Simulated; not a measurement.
## PbS (Galena, Fm-3m): modes against biaxial strain in the (001) plane

Wanted: the shifts of the zone-centre modes of PbS (Galena, Fm-3m) with strain.

Program: an electronic-structure code. Level of theory: DFT LDA, scalar-relativistic, plane waves, PAW; PAW set soft_1. Results are calculated unless marked as measured.

Most raw output is cut from this account.

The database entry behind the starting cell differs from later determinations by our own check (about 0.1 % short), so it need not match the best structure at ambient conditions.

**1. Starting point**

Symmetry: Fm-3m, No. 225, cubic system. The conventional cell has a = 5.931 Å, b = 5.931 Å, c = 5.931 Å, α = 90.00°, β = 90.00°, γ = 90.00°. Nearest to S lie 6 Pb at 2.97 Å. Nearest to Pb lie 6 S at 2.97 Å. Farther neighbours and most contacts between anions are not listed.

**2. Relaxation**

The cell and atoms are relaxed, since residual forces and stress would shift the frequencies.

Contents of input.yaml:

```yaml
crystal:
  lattice:
    - [0.0, 2.96575, 2.96575]
    - [2.96575, 0.0, 2.96575]
    - [2.96575, 2.96575, 0.0]
  atoms:
    - { symbol: S, position: [0.5, 0.5, 0.5] }
    - { symbol: Pb, position: [0.0, 0.0, 0.0] }
kpoints:
  mp_grid: { grid: [10, 10, 10] }
hamiltonian:
  xc: lda
  pseudopotentials: { kind: paw, paw: { folder: soft_1 }, xc_functional: pbe }
scf:
  occupations: { method: gaussian, width: 0.01 }
output:
  forces: true
  stress: true
  eigenvalues: true
  write_density: true
  write_potential: true
  elf: true
  volumetric_format: npy
relax:
  adjacent_minimum: "off"
  f_tol: 0.005
  max_steps: 80
  cell: { stress_tol: 0.05 }
```

On the command line:

```
$ dft run input.yaml --threads 4 --pin off --max-ram 10240MiB --backend cpu --events-out ev --progress --plain --runs-dir out
```

Elapsed: 14 s, on 4 threads of Intel Xeon at 2.50GHz (Skylake/Cascade Lake), shared host; peak memory 0.37 GiB.

The steps of the relaxation:

```
step  energy less that of the first step (eV)  largest force component (eV/Å)  pressure (GPa)  volume (Å³)
   1                                   0.0000                          0.0000           -2.58        52.17
   2                                  -0.0114                          0.0000            1.84        48.57
   3                                  -0.0189                          0.0000           -0.07        50.01
   4                                  -0.0190                          0.0000            0.00        49.96
  5*                                  -0.0185                          0.0000            0.00        49.96
```

Relaxation steps marked * repeat the geometry before them on a plane-wave basis chosen anew for their cell, so energy and pressure can jump there.

Forces are held to the 48 operations that the run works with; a distortion that breaks them can't arise in this run.

```
conventional cell, symmetrised  before  after  change
                         a (Å)   5.931  5.846  -1.4 %
                         b (Å)   5.931  5.846  -1.4 %
                         c (Å)   5.931  5.846  -1.4 %
              volume (Å³/atom)   26.09  24.98  -4.2 %
```

The relaxed structure:

```xyz
2
Lattice="0.0000 2.9231 2.9231 2.9231 0.0000 2.9231 2.9231 2.9231 0.0000" Properties=species:S:1:pos:R:3 pbc="T T T"
S     2.9231    2.9231    2.9231
Pb    0.0000    0.0000    0.0000
```

Numbers from this step:

* pressure: -0.003247 GPa
* volume per atom: 24.98 Å³
* gap on the k-mesh: 0.07230 eV

ELF in the ac plane of the conventional cell at fractional y = 0.000, with atoms of S and Pb within 0.2 Å of it. It is the smooth field of the valence electrons, not physical close to the nuclei.

Ten even steps from '0' (0.03) to '9' (0.82), each cell a mean:
```
0243499427962440
3442379989952344
4431157998631234
3210013443210122
6641012332201356
9984134444322699
6996244213423897
0696343001434982
2796244002434994
8995234434423799
9863123444311579
4321012232100134
3220135666410123
4432269999841344
1342389769962442
0143498206963430
```
Columns run along a (5.8 Å), rows up along c (5.8 Å), edges of the conventional cell, whose origin can differ from the input's. Atoms in or near the plane, at fractional coordinates: S at (0.50, 0.00), S at (0.00, 0.50), Pb at (0.00, 0.00), Pb at (0.50, 0.50).

Valence density in the ac plane of the conventional cell at fractional y = 0.000, with atoms of S and Pb within 0.2 Å of it. It is the smooth field of the valence electrons, not physical close to the nuclei.

Values in e/Å³, 16 rows by 16 columns, each cell a mean:
```
6.2 3.9 1.3 0.3 0.2 0.5 1.0 0.9 0.7 1.0 0.7 0.3 0.2 0.7 2.6 5.4
3.0 1.8 0.6 0.2 0.2 0.3 0.7 1.0 1.0 0.9 0.5 0.2 0.2 0.4 1.2 2.6
0.8 0.5 0.2 0.1 0.1 0.2 0.3 0.5 0.6 0.4 0.2 0.1 0.1 0.2 0.4 0.7
0.3 0.2 0.1 0.1 0.1 0.1 0.2 0.2 0.3 0.2 0.1 0.1 0.1 0.1 0.2 0.2
0.3 0.3 0.2 0.1 0.1 0.1 0.2 0.3 0.4 0.3 0.2 0.1 0.1 0.1 0.2 0.3
0.8 0.6 0.3 0.2 0.1 0.2 0.6 1.3 1.5 0.9 0.4 0.2 0.1 0.2 0.5 0.7
1.0 1.0 0.6 0.3 0.2 0.5 1.8 3.9 4.4 2.8 0.9 0.3 0.2 0.4 0.9 1.0
0.4 1.0 0.8 0.3 0.3 0.8 3.0 6.2 7.3 4.4 1.5 0.4 0.3 0.6 1.0 0.7
0.7 1.0 0.7 0.3 0.2 0.7 2.6 5.4 6.2 3.9 1.3 0.3 0.2 0.5 1.0 0.9
1.0 0.9 0.5 0.2 0.2 0.4 1.2 2.6 3.0 1.8 0.6 0.2 0.2 0.3 0.7 1.0
0.6 0.4 0.2 0.1 0.1 0.2 0.4 0.7 0.8 0.5 0.2 0.1 0.1 0.2 0.3 0.5
0.3 0.2 0.1 0.1 0.1 0.1 0.2 0.2 0.3 0.2 0.1 0.1 0.1 0.1 0.2 0.2
0.4 0.3 0.2 0.1 0.1 0.1 0.2 0.3 0.3 0.3 0.2 0.1 0.1 0.1 0.2 0.3
1.5 0.9 0.4 0.2 0.1 0.2 0.5 0.7 0.8 0.6 0.3 0.2 0.1 0.2 0.6 1.3
4.4 2.8 0.9 0.3 0.2 0.4 0.9 1.0 1.0 1.0 0.6 0.3 0.2 0.5 1.8 3.9
7.3 4.4 1.5 0.4 0.3 0.6 1.0 0.7 0.4 1.0 0.8 0.3 0.3 0.8 3.0 6.2
```
Columns run along a (5.8 Å), rows up along c (5.8 Å), edges of the conventional cell, whose origin can differ from the input's. Atoms in or near the plane, at fractional coordinates: S at (0.50, 0.00), S at (0.00, 0.50), Pb at (0.00, 0.00), Pb at (0.50, 0.50).

Electrostatic potential energy in the ac plane of the conventional cell at fractional y = 0.000, with atoms of S and Pb within 0.2 Å of it. With pseudopotentials it is smooth inside the atoms' cores, unlike the true potential.

Values in eV, 16 rows by 16 columns, each cell a mean:
```
-29 -33 -20   3   9   4 -20 -32 -29 -30  -4   9   7  -8 -31 -31
-32 -27  -6   7  10   9  -3 -20 -24 -11   5  10   9   1 -19 -31
-10  -3   5  10  11  11   9   4   3   7  10  12  11   8   1  -8
  7   8  10  11  12  11  10   9   9  10  11  12  12  11   9   7
  8   9  11  12  11  10   7   3   2   5   9  11  12  12  10   9
 -7   1   9  11  10   5  -6 -20 -23 -14   1   9  11  10   5  -4
-32 -22   1   9   8  -3 -27 -33 -32 -32 -14   5  10   7 -11 -30
-24 -32  -7   8   7 -10 -32 -29 -27 -32 -23   2   9   3 -24 -29
-29 -30  -4   9   7  -8 -31 -31 -29 -33 -20   3   9   4 -20 -32
-24 -11   5  10   9   1 -19 -31 -32 -27  -6   7  10   9  -3 -20
  3   7  10  12  11   8   1  -8 -10  -3   5  10  11  11   9   4
  9  10  11  12  12  11   9   7   7   8  10  11  12  11  10   9
  2   5   9  11  12  12  10   9   8   9  11  12  11  10   7   3
-23 -14   1   9  11  10   5  -4  -7   1   9  11  10   5  -6 -20
-32 -32 -14   5  10   7 -11 -30 -32 -22   1   9   8  -3 -27 -33
-27 -32 -23   2   9   3 -24 -29 -24 -32  -7   8   7 -10 -32 -29
```
Columns run along a (5.8 Å; values clipped at the 3rd and 97th percentile), rows up along c (5.8 Å), edges of the conventional cell, whose origin can differ from the input's. Atoms in or near the plane, at fractional coordinates: S at (0.50, 0.00), S at (0.00, 0.50), Pb at (0.00, 0.00), Pb at (0.50, 0.50).

In this step the volume went from 26.09 to 24.98 Å³/atom.

**3. Tight relaxation**

Phonons need small forces and stress, so the relaxation is finished with tight tolerances on 12×12×12 k points.

input.yaml, the sections that differ from step 2:

```yaml
crystal:
  lattice:
    - [0.0, 2.9231464799, 2.9231464799]
    - [2.9231464799, 0.0, 2.9231464799]
    - [2.9231464799, 2.9231464799, 0.0]
  atoms:
    - { symbol: S, position: [0.5, 0.5, 0.5] }
    - { symbol: Pb, position: [0.0, 0.0, 0.0] }
kpoints:
  mp_grid: { grid: [12, 12, 12] }
output:
  forces: true
  stress: true
  eigenvalues: true
relax:
  adjacent_minimum: "off"
  f_tol: 0.001
  max_steps: 60
  cell: { stress_tol: 0.01 }
# hamiltonian, scf: as in step 2
```

Elapsed: 9.3 s, on 4 threads; peak memory 0.38 GiB.

Little changed from the start: no atom moved by 0.005 Å and no cell edge by 0.1 %.

Numbers from this step:

```
pressure          : -0.001836 GPa
gap on the k-mesh : 0.07218 eV
```

The forces vanish by symmetry and the pressure is -0.002 GPa, within the tolerances set. The cell now holds 24.98 Å³/atom.

**4. Modes at rest**

The force constants come from the linear response of the density to a displacement.

The modes at rest are the reference of the series.

input.yaml: that of step 3 with these lines changed.

```diff
@@ -16,9 +16,4 @@
 output:
-  forces: true
-  stress: true
   eigenvalues: true
-relax:
-  adjacent_minimum: "off"
-  f_tol: 0.001
-  max_steps: 60
-  cell: { stress_tol: 0.01 }
+phonons:
+  method: dfpt
```

Elapsed: 28 s, on 4 threads; peak memory 0.61 GiB; 58 s of CPU time.

Numbers from this step:

```
sum-rule residual before enforcement                    : 1.61e-4 eV/Å²
point group                                             : m-3m
highest optical mode at the zone centre (no LO-TO term) : 62 cm⁻¹
lowest optical zone-centre mode                         : 62 cm⁻¹
```

Without the LO-TO term. Patterns of degenerate modes are one choice out of their space. Modes at Γ, with each element's share of the kinetic energy:

```
mode  frequency (cm⁻¹)  symmetry  S %  Pb %
   1               0.0  acoustic   13    87
   2               0.0  acoustic   13    87
   3               0.0  acoustic   13    87
   4              62.0       T1u   87    13
   5              62.0       T1u   87    13
   6              62.0       T1u   87    13
```

Displacements in mode 5 (62.0 cm⁻¹), the largest set to 1:
```
S1   1.00  0.00  0.00
Pb2 -0.15  0.00  0.00
```

Before it was imposed, the acoustic sum rule was missed by 1.6e-4 eV/Å². Small misses are needed for a sound result but don't prove that mesh and cutoff are converged. The lowest optical mode is real, 62.0 cm⁻¹.

**5. A member of the series: biaxial strain of +4 % in the (001) plane**

The cell takes a biaxial strain of +4 % in the (001) plane. The strained lengths are held, while the rest of the cell and the atoms relax.

input.yaml, the sections that differ from step 4:

```yaml
crystal:
  lattice:
    - [0.0, 3.0400723391, 2.9056002688]
    - [3.0400723391, 0.0, 2.9056002688]
    - [3.0400723391, 3.0400723391, 0.0]
  atoms:
    - { symbol: S, position: [0.5, 0.5, 0.5] }
    - { symbol: Pb, position: [0.0, 0.0, 0.0] }
  conventional_axes: [[-1, 1, 1], [1, -1, 1], [1, 1, -1]]
output:
  forces: true
  stress: true
  eigenvalues: true
relax:
  adjacent_minimum: "off"
  f_tol: 0.001
  max_steps: 60
  cell: { stress_tol: 0.01, fix: [a, b, gamma] }
# kpoints, hamiltonian, scf: as in step 4
# phonons: removed
```

It took 20 s on 4 threads; peak memory 0.45 GiB.

Step by step:

```
step  energy less that of the first step (eV)  largest force component (eV/Å)  pressure (GPa)  volume (Å³)
   1                                   0.0000                          0.0000           -3.72        53.71
   2                                  -0.0001                          0.0000           -3.55        53.56
   3                                  -0.0001                          0.0000           -3.60        53.60
  4*                                  -0.0001                          0.0000           -3.60        53.60
```

Relaxation steps marked * repeat the geometry before them on a plane-wave basis chosen anew for their cell, so energy and pressure can jump there.

Forces are held to the 16 operations that the run works with; a distortion that breaks them can't arise in this run.

```
conventional cell, symmetrised  before  after  change
                         a (Å)   4.299  4.299  +0.0 %
                         b (Å)   4.299  4.299  +0.0 %
                         c (Å)   5.811  5.799  -0.2 %
              volume (Å³/atom)   26.85  26.80  -0.2 %
```

Final coordinates:

```xyz
2
Lattice="0.0000 3.0401 2.8997 3.0401 0.0000 2.8997 3.0401 3.0401 0.0000" Properties=species:S:1:pos:R:3 pbc="T T T"
S     3.0401    3.0401    2.8997
Pb    0.0000    0.0000    0.0000
```

Numbers from this step:

```yaml
pressure: -3.599 GPa
gap_on_the_k_mesh: 0.2691 eV
volume_per_atom: 26.80 Å³
```

The forces vanish by symmetry.

**6. Zone-centre modes of the member: biaxial strain of +4 % in the (001) plane**

The zone-centre modes follow for biaxial strain of +4 % in the (001) plane.

input.yaml, the sections that differ from step 5:

```yaml
crystal:
  lattice:
    - [0.0, 3.0400723391, 2.8997433616]
    - [3.0400723391, 0.0, 2.8997433616]
    - [3.0400723391, 3.0400723391, 0.0]
  atoms:
    - { symbol: S, position: [0.5, 0.5, 0.5] }
    - { symbol: Pb, position: [0.0, 0.0, 0.0] }
scf:
  occupations: { method: fixed }
output:
  eigenvalues: true
phonons:
  method: dfpt
# kpoints, hamiltonian: as in step 5
# relax: removed
```

The job ended after 52 s (4 threads; peak memory 0.82 GiB; 2.7 min of CPU time).

Numbers from this step:

```yaml
sum_rule_residual_before_enforcement: 8.97e-5 eV/Å²
point_group: 4/mmm
highest_optical_mode_at_the_zone_centre_no_lo_to_term: 80.85 cm⁻¹
lowest_optical_zone_centre_mode: -68.07 cm⁻¹
```

Without the LO-TO term. Patterns of degenerate modes are one choice out of their space. The modes at Γ (shares of kinetic energy by element, %) (negative means imaginary):

```
mode  frequency (cm⁻¹)  symmetry  S %  Pb %
   1             -68.1        Eu   87    13
   2             -68.1        Eu   87    13
   3               0.0  acoustic   13    87
   4               0.0  acoustic   13    87
   5               0.0  acoustic   13    87
   6              80.8       A2u   87    13
```

Displacements in mode 1 (-68.1 cm⁻¹), the largest set to 1:
```
S1   1.00  0.00  0.00
Pb2 -0.15  0.00  0.00
```

Displacements in mode 6 (80.8 cm⁻¹), the largest set to 1:
```
S1   0.00  0.00  1.00
Pb2  0.00  0.00 -0.15
```

Without the LO-TO term the lowest optical mode is imaginary, 68.1i cm⁻¹, so the energy falls along it, and the highest lies at 80.8 cm⁻¹.

For the highest optical mode at the zone centre (no LO-TO term), step 4 gave 62 cm⁻¹; this run, with occupations fixed and strain 4 %, gives 80.8 cm⁻¹ (+30 %).

**7. Relaxation of a member: biaxial strain of -4 % in the (001) plane**

The cell takes a biaxial strain of -4 % in the (001) plane. The strained lengths are held, while the rest of the cell and the atoms relax.

input.yaml, the sections that differ from step 6:

```yaml
crystal:
  lattice:
    - [0.0, 2.8062206207, 2.9402192207]
    - [2.8062206207, 0.0, 2.9402192207]
    - [2.8062206207, 2.8062206207, 0.0]
  atoms:
    - { symbol: S, position: [0.5, 0.5, 0.5] }
    - { symbol: Pb, position: [0.0, 0.0, 0.0] }
  conventional_axes: [[-1, 1, 1], [1, -1, 1], [1, 1, -1]]
scf:
  occupations: { method: gaussian, width: 0.01 }
output:
  forces: true
  stress: true
  eigenvalues: true
relax:
  adjacent_minimum: "off"
  f_tol: 0.001
  max_steps: 60
  cell: { stress_tol: 0.01, fix: [a, b, gamma] }
# kpoints, hamiltonian: as in step 6
# phonons: removed
```

Wall time 18 s (4 threads); peak memory 0.44 GiB.

(Part 1 of 2 ends here.)

[Logs are printed without paths, hosts, clocks, repeated set-up lines and the standing remarks that a program may print on its own settings, such as how far it seeks lower states.]

[Hosts, paths, dates, database ids (printed as entryN), source tags and the programs' standing remarks are cut or masked in the printed files.]
